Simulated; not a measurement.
## TiO2 (Anatase, I4_1/amd): gap on mesh against volume, fitted and tested on a withheld row

System: TiO2 (Anatase, I4_1/amd), 4 O and 2 Ti in the cell. From the study “TiO2 (Anatase, I4_1/amd): zone-centre modes under pressure”.

Method: DFT PBEsol, scalar-relativistic, plane waves, PAW; PAW set soft_1. Settings shared by all rows: cutoff 420 eV. The PAW files were made for PBE; the program adapts parts of them to the functional of the run, but their partial waves stay those of PBE, an approximation that was not tested in this session. Only the zone centre was solved, so an instability at another wavevector cannot show here.

Each row is one cell with its response, relaxed at fixed volume as far as symmetry leaves anything free; energies are extrapolated to zero smearing, and E0 is that at rest; the axis is the Cartesian z axis of the cell; shape and atoms are relaxed in each cell where symmetry leaves them free.

Computed values, one withheld:

```
volume (Å³/atom)  gap on mesh (eV)
          10.184                 ?
          10.411            1.9417
          10.637            1.9995
          10.863            2.0472
           11.09            2.0866
          11.203            2.1022
          11.316            2.1153
          11.542            2.1337
          11.769            2.1425
          11.995            2.1428
```

**Question.** What gap on mesh should the row at volume = 10.184 Å³/atom hold? Fit a suitable law to the other rows.

**Law.** While the same band edges bound the gap, it moves smoothly with the deformation; a parabola in u = ln(V/11.203) holds the slope and its change. In symbols, E_g = c0 + c1 u + c2 u², with gap on mesh in eV.

**Fit.** Least squares on 9 rows gives c0 = 2.10182, c1 = 1.37638 and c2 = -11.2182.

```
volume (Å³/atom)          u  computed      fit  computed − fit
          10.411  -0.073319    1.9417  1.94060         0.00110
          10.637  -0.051843    1.9995  2.00031        -0.00081
          10.863  -0.030819    2.0472  2.04875        -0.00155
           11.09  -0.010138    2.0866  2.08671        -0.00011
          11.203          0    2.1022  2.10182         0.00038
          11.316   0.010036    2.1153  2.11450         0.00080
          11.542   0.029811    2.1337  2.13288         0.00082
          11.769   0.049287    2.1425  2.14241         0.00009
          11.995   0.068308    2.1428  2.14349        -0.00069
```

The slope at u = 0 is 1.38 eV per unit of ln V, the volume deformation potential of the gap.

**Prediction.** At volume = 10.184 Å³/atom, u = -0.095364, so the law predicts 1.86854 eV. The computed value is 1.8696 eV, 0.00106 above the prediction (0.1 % of it). The row lies beyond the fitted rows, so this is an extrapolation. The miss is 1.3 times the rms residual of the fit, 0.00083.

Measured cost of this study's runs, whether or not they are used above (PBEsol, TiO2, 6 atoms, cutoff 420 eV), all on 8 threads of Arm Neoverse N1, shared host:

| run | k-mesh | runs | wall time |
| --- | --- | --- | --- |
| cell relaxation | 10×10×10 | 1 | 17 s |
| cell relaxation | 12×12×12 | 10 | 32 to 56 s each |
| DFPT phonons and Raman tensors | 12×12×12 | 1 | 19 min |
| DFPT phonons | 12×12×12 | 9 | 8 to 11 min each |

[Logs are printed without paths, hosts, clocks, repeated set-up lines and the standing remarks that a program may print on its own settings, such as how far it seeks lower states.]

[Hosts, paths, dates, database ids (printed as entryN), source tags and the programs' standing remarks are cut or masked in the printed files.]
